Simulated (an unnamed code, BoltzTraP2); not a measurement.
# Band extrema and thermoelectric coefficients of BaAlGeH

Aim: where do the bands of BaAlGeH have their extrema, how heavy are electrons and holes, and what Seebeck coefficient follows?

Main program and level: unnamed code; DFT PBEsol, scalar-relativistic, plane waves, PAW.

This is a report of a sequence of runs, with most program output left out.

## 1. Set-up

The structure is trigonal, space group P3m1 (No. 156). The conventional cell has a = 4.345 Å, b = 4.345 Å, c = 5.216 Å, α = 90.00°, β = 90.00°, γ = 120.00°. Nearest to Ba lie 3 H at 2.60 Å. Al has 1 H at 1.73 Å and 3 Ge at 2.55 Å nearest. Nearest to Ge lie 3 Al at 2.55 Å. H has 1 Al at 1.73 Å and 3 Ba at 2.60 Å nearest. Farther neighbours are not listed.

## 2. A first look on a coarse mesh

A cheap first run: it tells metal from semiconductor and sets the mesh and the occupations of what follows.

Input file input.yaml:

```yaml
crystal:
  lattice:
    - [4.34484, 0.0, 0.0]
    - [-2.17242, 3.762742, 0.0]
    - [0.0, 0.0, 5.21606]
  atoms:
    - { symbol: Ba, position: [0.0, 0.0, 0.0] }
    - { symbol: Al, position: [0.666667, 0.333333, 0.5395] }
    - { symbol: Ge, position: [0.333333, 0.666667, 0.4551] }
    - { symbol: H, position: [0.666667, 0.333333, 0.8703] }
kpoints:
  mp_grid: { grid: [6, 6, 4] }
hamiltonian:
  xc: pbesol
scf:
  occupations: { method: gaussian, width: 0.1 }
output:
  forces: true
  stress: true
  eigenvalues: true
```

Run with:

```sh
$ dft run input.yaml --threads 2 --pin off --max-ram 5120MiB --backend cpu --events-out ev --progress --plain --runs-dir out
```

The job ended after 1.5 s (2 threads of AMD EPYC 9R45, shared host; peak memory 0.4 GiB).

A gap read on the k-mesh alone can miss the band edges.

Numbers from this step:

| Quantity | Value |
| --- | --- |
| free energy | -10658.5344 eV |
| pressure | -1.198 GPa |
| energy per atom | -2664.6336 eV |
| volume per atom | 21.32 Å³ |
| VBM k | 0, 0, -0.5 |
| CBM k | 0, -0.5, 0 |
| gap on the ground-state mesh | 0.8070 eV |
| direct gap on the ground-state mesh | 1.288 eV |

Force by atom:

| atom | x (eV/Å) | y (eV/Å) | z (eV/Å) | size |
| --- | --- | --- | --- | --- |
| Ba1 | 0.000 | 0.000 | 0.007 | 0.007 |
| Al2 | 0.000 | 0.000 | -0.096 | 0.096 |
| Ge3 | 0.000 | 0.000 | -0.050 | 0.050 |
| H4 | 0.000 | 0.000 | 0.139 | 0.139 |

The cell starts stretched (-1.2 GPa), and the mesh shows a gap of 0.81 eV.

## 3. Relaxing the structure

Gaps and masses hang on the geometry, which is therefore relaxed at this level first.

input.yaml, the sections that differ from step 2:

```yaml
kpoints:
  mp_grid: { grid: [9, 9, 6] }
scf:
  occupations: { method: gaussian, width: 0.02 }
output:
  forces: true
  stress: true
  eigenvalues: true
  write_density: true
  write_potential: true
  elf: true
  volumetric_format: npy
relax:
  adjacent_minimum: "off"
  f_tol: 0.005
  max_steps: 80
  cell: { stress_tol: 0.05 }
# crystal, hamiltonian: as in step 2
```

Wall time 12 s (2 threads); peak memory 0.54 GiB.

Relaxation path:

| step | energy less that of the first step (eV) | largest force component (eV/Å) | pressure (GPa) | volume (Å³) |
| --- | --- | --- | --- | --- |
| 1 | 0.0000 | 0.1491 | -1.18 | 85.27 |
| 2 | 0.0834 | 0.7853 | 2.65 | 79.35 |
| 3 | -0.0120 | 0.0817 | -0.37 | 83.61 |
| 4 | -0.0148 | 0.0467 | 0.07 | 82.43 |
| 5 | -0.0154 | 0.0016 | 0.01 | 82.62 |
| 6* | -0.0149 | 0.0017 | 0.01 | 82.62 |

Relaxation steps marked * repeat the geometry before them on a plane-wave basis chosen anew for their cell, so energy and pressure can jump there. Relaxation step 2 was tried and not accepted.

The run keeps the 6 symmetry operations that it works with, so distortions that break them were not tested.

| conventional cell, symmetrised | before | after | change |
| --- | --- | --- | --- |
| a (Å) | 4.345 | 4.328 | -0.4 % |
| b (Å) | 4.345 | 4.328 | -0.4 % |
| c (Å) | 5.216 | 5.093 | -2.4 % |
| volume (Å³/atom) | 21.32 | 20.66 | -3.1 % |

The atoms that moved most (Å, as changes of fractional coordinates times the final cell):

| atom | dx | dy | dz | length |
| --- | --- | --- | --- | --- |
| H4 | 0.000 | 0.000 | 0.043 | 0.043 |
| Ge3 | 0.000 | 0.000 | -0.017 | 0.017 |
| Al2 | 0.000 | 0.000 | -0.014 | 0.014 |
| Ba1 | 0.000 | 0.000 | -0.012 | 0.012 |

Final coordinates:

```cif
data_structure
_symmetry_space_group_name_H-M 'P 1'
_symmetry_Int_Tables_number 1
_cell_length_a 4.3283
_cell_length_b 4.3283
_cell_length_c 5.0925
_cell_angle_alpha 90.000
_cell_angle_beta 90.000
_cell_angle_gamma 120.000
_cell_volume 82.62
loop_
_atom_site_label
_atom_site_type_symbol
_atom_site_fract_x
_atom_site_fract_y
_atom_site_fract_z
_atom_site_occupancy
Ba1 Ba 0.00000 0.00000 0.99759 1
Al2 Al 0.66667 0.33333 0.53667 1
Ge3 Ge 0.33333 0.66667 0.45180 1
H4 H 0.66667 0.33333 0.87883 1
```

This step gave:

| Property | Result |
| --- | --- |
| free energy | -10658.5569 eV |
| pressure | 0.008058 GPa |
| energy per atom | -2664.6392 eV |
| volume per atom | 20.66 Å³ |
| CBM k | 0, 0.4444, -0.1667 |
| gap on the ground-state mesh | 0.6852 eV |
| direct gap on the ground-state mesh | 1.198 eV |

Valence density in the ac plane at fractional y = 0.333, with atoms of Al and H within 0.2 Å of it. It is the smooth field of the valence electrons, not physical close to the nuclei.

Ten steps, logarithmic in the rise over the least value, from '0' (0.1 e/Å³) to '9' (1.4 e/Å³), each cell a mean:
```
45654335787643
34544346899743
23332346898643
22222345777643
32223345666543
44334445444454
44444554212455
55555554212455
55555555323455
55555555444455
44444444444444
33433322222222
33433210000011
34443200000001
45554211232212
45665323455433
```
Columns run along a (4.3 Å), rows up along c (5.1 Å). Atoms in or near the plane, at fractional coordinates: Al at (0.67, 0.54), H at (0.67, 0.88).

Electrostatic potential energy in the ac plane at fractional y = 0.333, with atoms of Al and H within 0.2 Å of it. With pseudopotentials it is smooth inside the atoms' cores, unlike the true potential.

Values in eV, 16 rows by 14 columns, each cell a mean:
```
  5   3   2   2   5   7   9   9   3  -4   0   8   9   8
  7   5   4   5   6   8   9   8  -5 -11  -8   6   9   8
  8   7   7   7   8   9   9   8   0  -9  -4   7   9   9
  9   9   9   9   9   9   9   7   4   2   3   6   9   9
 10  10  10  10  10   9   7   2  -3  -6  -4   1   6   9
 10  10  10  10  10   8   4  -6  -9  -7  -9  -8   1   7
  9   9   9   9   9   7   0  -9  -4   2  -2  -9  -3   5
  9   9   8   8   9   7   0  -9  -3   3   0  -9  -4   5
  9   8   8   8   8   7   3  -7  -9  -6  -8  -9   0   7
  9   9   8   8   9   9   6   0  -6  -8  -7  -2   5   8
 10   9   9   9  10  10   9   7   4   2   3   6   8  10
 10   9   9   9  10  10  10   9   9   8   8   9  10  10
  9   8   8   8   9  10  10  10  10  10  10  10  10  10
  7   6   6   6   7   9  10  10  11  11  11  10  10   9
  6   4   3   3   5   8   9  10  10  10  10  10   9   8
  5   2   1   2   4   7   9  10  10   9   9  10   9   8
```
Columns run along a (4.3 Å; values clipped at the 3rd and 97th percentile), rows up along c (5.1 Å). Atoms in or near the plane, at fractional coordinates: Al at (0.67, 0.54), H at (0.67, 0.88).

ELF in the ac plane at fractional y = 0.333, with atoms of Al and H within 0.2 Å of it. It is the smooth field of the valence electrons, not physical close to the nuclei.

Values, 16 rows by 14 columns, each cell a mean:
```
0.25 0.44 0.54 0.48 0.28 0.11 0.18 0.74 0.97 1.00 0.99 0.84 0.32 0.11
0.15 0.28 0.37 0.31 0.17 0.10 0.28 0.87 0.99 1.00 1.00 0.93 0.45 0.13
0.09 0.13 0.16 0.14 0.09 0.10 0.33 0.86 0.98 1.00 0.99 0.92 0.49 0.15
0.12 0.11 0.12 0.11 0.11 0.16 0.33 0.71 0.91 0.97 0.94 0.79 0.43 0.20
0.27 0.25 0.24 0.25 0.26 0.30 0.36 0.52 0.70 0.80 0.74 0.57 0.39 0.31
0.50 0.47 0.44 0.46 0.49 0.52 0.49 0.31 0.18 0.16 0.16 0.25 0.44 0.52
0.63 0.56 0.51 0.54 0.61 0.67 0.63 0.25 0.07 0.15 0.08 0.14 0.55 0.68
0.66 0.57 0.51 0.54 0.63 0.72 0.72 0.33 0.08 0.21 0.10 0.19 0.66 0.74
0.64 0.55 0.49 0.52 0.61 0.71 0.74 0.51 0.16 0.06 0.09 0.39 0.71 0.73
0.59 0.53 0.48 0.50 0.57 0.64 0.68 0.60 0.39 0.24 0.32 0.55 0.68 0.66
0.48 0.45 0.43 0.44 0.47 0.51 0.55 0.54 0.48 0.43 0.46 0.52 0.54 0.52
0.27 0.25 0.25 0.25 0.26 0.29 0.32 0.34 0.34 0.33 0.33 0.33 0.32 0.30
0.13 0.14 0.15 0.14 0.13 0.13 0.14 0.16 0.18 0.18 0.18 0.16 0.14 0.13
0.12 0.19 0.23 0.20 0.13 0.08 0.06 0.09 0.13 0.16 0.14 0.10 0.07 0.07
0.22 0.36 0.44 0.39 0.24 0.10 0.07 0.16 0.35 0.48 0.41 0.21 0.08 0.08
0.28 0.47 0.57 0.51 0.33 0.12 0.09 0.41 0.78 0.90 0.84 0.53 0.16 0.10
```
Columns run along a (4.3 Å), rows up along c (5.1 Å). Atoms in or near the plane, at fractional coordinates: Al at (0.67, 0.54), H at (0.67, 0.88).

## 4. Tight relaxation

The runs that follow take small differences, which need a base closer to rest than an ordinary relaxation gives.

Input file input.yaml:

```yaml
crystal:
  lattice:
    - [4.3283079174, 0.0, 0.0]
    - [-2.1641539587, 3.7484246119, 0.0]
    - [0.0, 0.0, 5.0925024015]
  atoms:
    - { symbol: Ba, position: [0.0, 0.0, -0.0024064694] }
    - { symbol: Al, position: [0.6666666667, 0.3333333333, 0.5366738754] }
    - { symbol: Ge, position: [0.3333333333, 0.6666666667, 0.451799165] }
    - { symbol: H, position: [0.6666666667, 0.3333333333, 0.8788334289] }
kpoints:
  mp_grid: { grid: [9, 9, 6] }
hamiltonian:
  xc: pbesol
scf:
  occupations: { method: fixed }
output:
  forces: true
  stress: true
  eigenvalues: true
relax:
  adjacent_minimum: "off"
  f_tol: 0.001
  max_steps: 60
  cell: { stress_tol: 0.01 }
```

The job ended after 9.6 s (2 threads; peak memory 0.53 GiB; 19 s of CPU time).

Little changed from the start: no atom moved by 0.005 Å and no cell edge by 0.1 %.

This step gave:

```yaml
pressure: 4.39e-4 GPa
gap_on_the_ground_state_mesh: 0.6840 eV
direct_gap_on_the_ground_state_mesh: 1.197 eV
```

## 5. Bands over the whole zone

A mesh of 18×18×12 points at fixed density shows where the extrema lie and feeds the interpolation.

Input file input.yaml:

```yaml
crystal:
  lattice:
    - [4.3286374072, 0.0, 0.0]
    - [-2.1643187036, 3.7487099584, 0.0]
    - [0.0, 0.0, 5.0923968762]
  atoms:
    - { symbol: Ba, position: [0.0, 0.0, -0.0023509121] }
    - { symbol: Al, position: [0.6666666667, 0.3333333333, 0.536711035] }
    - { symbol: Ge, position: [0.3333333333, 0.6666666667, 0.4516919803] }
    - { symbol: H, position: [0.6666666667, 0.3333333333, 0.8788478968] }
kpoints:
  mp_grid: { grid: [9, 9, 6] }
  band_path:
    path:
      - [[0.0, 0.0, 0.0], [0.5, 0.0, 0.0], [0.33333333, 0.33333333, 0.0], [0.0, 0.0, 0.0], [0.0, 0.0, 0.5], [0.5, 0.0, 0.5], [0.33333333, 0.33333333, 0.5], [0.0, 0.0, 0.5]]
      - [[0.5, 0.0, 0.5], [0.5, 0.0, 0.0]]
      - [[0.33333333, 0.33333333, 0.5], [0.33333333, 0.33333333, 0.0]]
    npoints: 8
hamiltonian:
  xc: pbesol
scf:
  occupations: { method: gaussian, width: 0.01 }
  n_extra_bands: 10
output:
  eigenvalues: true
  boltztrap: { nscf_kmesh: [18, 18, 12] }
checkpoint:
  read: start.run
  write: ck
  compress: false
  write_wavefunctions: false
  write_every: 100000
```

It took 11 s on 2 threads; peak memory 0.68 GiB.

The electronic bands at the labelled points (eV, zero at the Fermi level of the run; v1 is the highest filled band, c1 the lowest empty one):

| point | v4 | v3 | v2 | v1 | c1 | c2 | c3 | c4 |
| --- | --- | --- | --- | --- | --- | --- | --- | --- |
| Γ | -4.57 | -1.09 | -0.88 | -0.88 | 0.76 | 2.89 | 2.89 | 4.07 |
| halfway | -5.10 | -2.56 | -1.21 | -0.99 | 1.12 | 2.38 | 3.03 | 3.05 |
| M | -6.18 | -3.38 | -1.50 | -0.92 | 0.42 | 2.12 | 2.76 | 3.18 |
| halfway | -6.03 | -3.36 | -2.49 | -0.93 | 0.73 | 2.35 | 3.20 | 4.11 |
| K | -5.90 | -3.54 | -2.94 | -1.09 | 0.83 | 2.58 | 3.47 | 5.42 |
| halfway | -5.23 | -2.62 | -1.86 | -0.94 | 1.77 | 1.89 | 2.47 | 3.72 |
| Γ | -4.57 | -1.09 | -0.88 | -0.88 | 0.76 | 2.89 | 2.89 | 4.07 |
| halfway | -5.07 | -0.78 | -0.71 | -0.71 | 0.99 | 1.98 | 1.98 | 3.00 |
| A | -5.62 | -0.49 | -0.49 | -0.34 | 1.02 | 1.51 | 1.51 | 2.29 |
| halfway | -5.16 | -3.09 | -1.50 | -1.09 | 1.28 | 2.73 | 2.96 | 3.79 |
| L | -5.64 | -3.65 | -2.05 | -1.13 | 1.33 | 3.37 | 4.08 | 4.96 |
| halfway | -5.88 | -3.51 | -2.35 | -0.98 | 2.25 | 3.27 | 4.21 | 4.50 |
| H | -6.17 | -3.37 | -2.56 | -0.80 | 2.90 | 3.43 | 4.34 | 4.68 |
| halfway | -5.16 | -3.32 | -1.87 | -1.07 | 1.85 | 2.79 | 3.11 | 3.48 |
| A | -5.62 | -0.49 | -0.49 | -0.34 | 1.02 | 1.51 | 1.51 | 2.29 |
| jump to L | -5.64 | -3.65 | -2.05 | -1.13 | 1.33 | 3.37 | 4.08 | 4.96 |
| halfway | -5.96 | -3.41 | -1.80 | -1.04 | 0.54 | 2.72 | 3.60 | 4.20 |
| M | -6.18 | -3.38 | -1.50 | -0.92 | 0.42 | 2.12 | 2.76 | 3.18 |
| jump to H | -6.17 | -3.37 | -2.56 | -0.80 | 2.90 | 3.43 | 4.34 | 4.68 |
| halfway | -6.03 | -3.20 | -3.09 | -0.94 | 2.05 | 3.23 | 3.82 | 4.04 |
| K | -5.90 | -3.54 | -2.94 | -1.09 | 0.83 | 2.58 | 3.47 | 5.42 |

The path shows an indirect gap of 0.73 eV (valence top at A, conduction bottom between L and M). The least direct gap is 1.33 eV.

## 6. Locating the extrema

An extremum need not lie on a mesh point. Small steps around each candidate give slope and curvature, and a Newton step moves towards the true extremum.

input.yaml, the sections that differ from step 5:

```yaml
kpoints:
  mp_grid: { grid: [9, 9, 6] }
output:
  eigenvalues: true
  eigenstates:
    kpoints:
      - [0.0, 0.444444444, -0.166666667]
      - [0.032075015, 0.428406937, -0.166666667]
      - [0.0, 0.472222222, -0.166666667]
      - [0.0, 0.444444444, -0.128932227]
      - [0.022680461, 0.452746069, -0.166666667]
      - [0.022680461, 0.413462359, -0.166666667]
      - [0.022680461, 0.433104214, -0.139984389]
      - [0.022680461, 0.433104214, -0.193348945]
      - [0.0, 0.464086299, -0.139984389]
      - [0.0, 0.464086299, -0.193348945]
      - [-0.032075015, 0.460481952, -0.166666667]
      - [0.0, 0.416666667, -0.166666667]
      - [0.0, 0.444444444, -0.204401106]
      - [-0.022680461, 0.43614282, -0.166666667]
      - [-0.022680461, 0.47542653, -0.166666667]
      - [-0.022680461, 0.455784675, -0.193348945]
      - [-0.022680461, 0.455784675, -0.139984389]
      - [0.0, 0.424802589, -0.193348945]
      - [0.0, 0.424802589, -0.139984389]
# crystal, hamiltonian, scf, checkpoint: as in step 5
```

Wall time 2.3 s (2 threads); peak memory 0.52 GiB; 4.4 s of CPU time.

## 7. Locating the extrema

input.yaml, the sections that differ from step 6:

```yaml
output:
  eigenvalues: true
  eigenstates:
    kpoints:
      - [0.0, 0.448344795, -0.165967619]
      - [0.010691672, 0.442998959, -0.165967619]
      - [0.0, 0.457604054, -0.165967619]
      - [0.0, 0.448344795, -0.153389473]
      - [0.007560154, 0.451112003, -0.165967619]
      - [0.007560154, 0.438017433, -0.165967619]
      - [0.007560154, 0.444564718, -0.157073527]
      - [0.007560154, 0.444564718, -0.174861712]
      - [0.0, 0.45489208, -0.157073527]
      - [0.0, 0.45489208, -0.174861712]
      - [-0.010691672, 0.45369063, -0.165967619]
      - [0.0, 0.439085535, -0.165967619]
      - [0.0, 0.448344795, -0.178545766]
      - [-0.007560154, 0.445577586, -0.165967619]
      - [-0.007560154, 0.458672156, -0.165967619]
      - [-0.007560154, 0.452124871, -0.174861712]
      - [-0.007560154, 0.452124871, -0.157073527]
      - [0.0, 0.44179751, -0.174861712]
      - [0.0, 0.44179751, -0.157073527]
# crystal, kpoints, hamiltonian, scf, checkpoint: as in step 6
```

Wall time 2.3 s (2 threads); peak memory 0.51 GiB; 4.3 s of CPU time.

## 8. Effective masses

The curvature is taken from levels at small steps around each extremum, in 13 directions and at two step lengths.

input.yaml, the sections that differ from step 7:

```yaml
output:
  eigenvalues: true
  eigenstates:
    kpoints:
      - [0.0, 0.447728689, -0.169091249]
      - [0.005511392, 0.444972993, -0.169091249]
      - [0.0, 0.452501695, -0.169091249]
      - [0.0, 0.447728689, -0.162607407]
      - [0.003897143, 0.449155142, -0.169091249]
      - [0.003897143, 0.442405093, -0.169091249]
      - [0.003897143, 0.445780118, -0.164506481]
      - [0.003897143, 0.445780118, -0.173676017]
      [... 257 more points cut here ...]
# crystal, kpoints, hamiltonian, scf, checkpoint: as in step 7
```

The job ended after 7.4 s (2 threads; peak memory 0.58 GiB; 15 s of CPU time).

This step gave:

| Quantity | Value |
| --- | --- |
| gap | 0.6835 eV |
| least direct gap at the extrema | 1.203 eV |

Principal masses from central differences at 0.008 and 0.03 1/Å; none where several bands meet, where no mass tensor could be fitted or where the gap at the point is too small for a parabola. Band extrema:

| band | point | k1 | k2 | k3 | valleys in the zone | degeneracy | E - E_VBM (eV) | direct gap there (eV) | m1 (m_e) | m2 (m_e) | m3 (m_e) | DOS mass of one valley (m_e) | conductivity mass (m_e) | non-parabolicity (1/eV) |
| --- | --- | --- | --- | --- | --- | --- | --- | --- | --- | --- | --- | --- | --- | --- |
| conduction | (0,0.45,-0.17) | 0 | 0.4477 | -0.1691 | 6 | 1 | 0.6835 | 1.203 | 0.128 | 0.315 | 0.944 | 0.337 | 0.249 | - |
| conduction | Γ | 0 | 0 | 0 | 1 | 1 | 1.104 | 1.639 | 0.118 | 0.118 | 1.36 | 0.266 | 0.169 | 0.57 |
| conduction | A | 0 | 0 | -0.5 | 1 | 1 | 1.36 | 1.36 | 0.113 | 0.113 | 1.01 | 0.235 | 0.161 | 1.9 |
| valence | A | 0 | 0 | -0.5 | 1 | 1 | 0 | 1.36 | - | - | - | - | - | - |
| valence | H | 0.3333 | 0.3333 | -0.5 | 2 | 1 | -0.4542 | 3.701 | 0.779 | 0.779 | 1.95 | 1.06 | 0.974 | - |

Cartesian directions of the cell. Directional masses, by row:

| band | point | branch from the edge | offset from the edge (eV) | m along 100 (m_e) | m along 010 (m_e) | m along 001 (m_e) | m along 110 (m_e) | m along 101 (m_e) | m along 011 (m_e) | m along 111 (m_e) |
| --- | --- | --- | --- | --- | --- | --- | --- | --- | --- | --- |
| conduction | (0,0.45,-0.17) | 1 | 0 | 0.128 | 0.466 | 0.479 | 0.201 | 0.202 | 0.946 | 0.302 |
| conduction | Γ | 1 | 0 | 0.118 | 0.118 | 1.37 | 0.118 | 0.217 | 0.217 | 0.169 |
| conduction | A | 1 | 0 | 0.113 | 0.113 | 1.03 | 0.113 | 0.203 | 0.204 | 0.161 |
| valence | A | 1 | 0 | - | - | 0.505 | - | - | - | - |
| valence | H | 1 | 0 | 0.778 | 0.778 | 1.93 | 0.778 | 1.11 | 1.12 | 0.973 |

The refined gap is 0.683 eV, within a few meV of the value on the ground-state mesh. Spin–orbit coupling is left out, and with these heavy atoms it can move the edges and change the masses.

(Part 1 of 2 ends here.)

[Launcher and loader lines and one remark on files are left out of these logs.]

[Logs are printed without paths, hosts, clocks, repeated set-up lines and the standing remarks that a program may print on its own settings, such as how far it seeks lower states.]

[Hosts, paths, dates, database ids (printed as entryN), source tags and the programs' standing remarks are cut or masked in the printed files.]
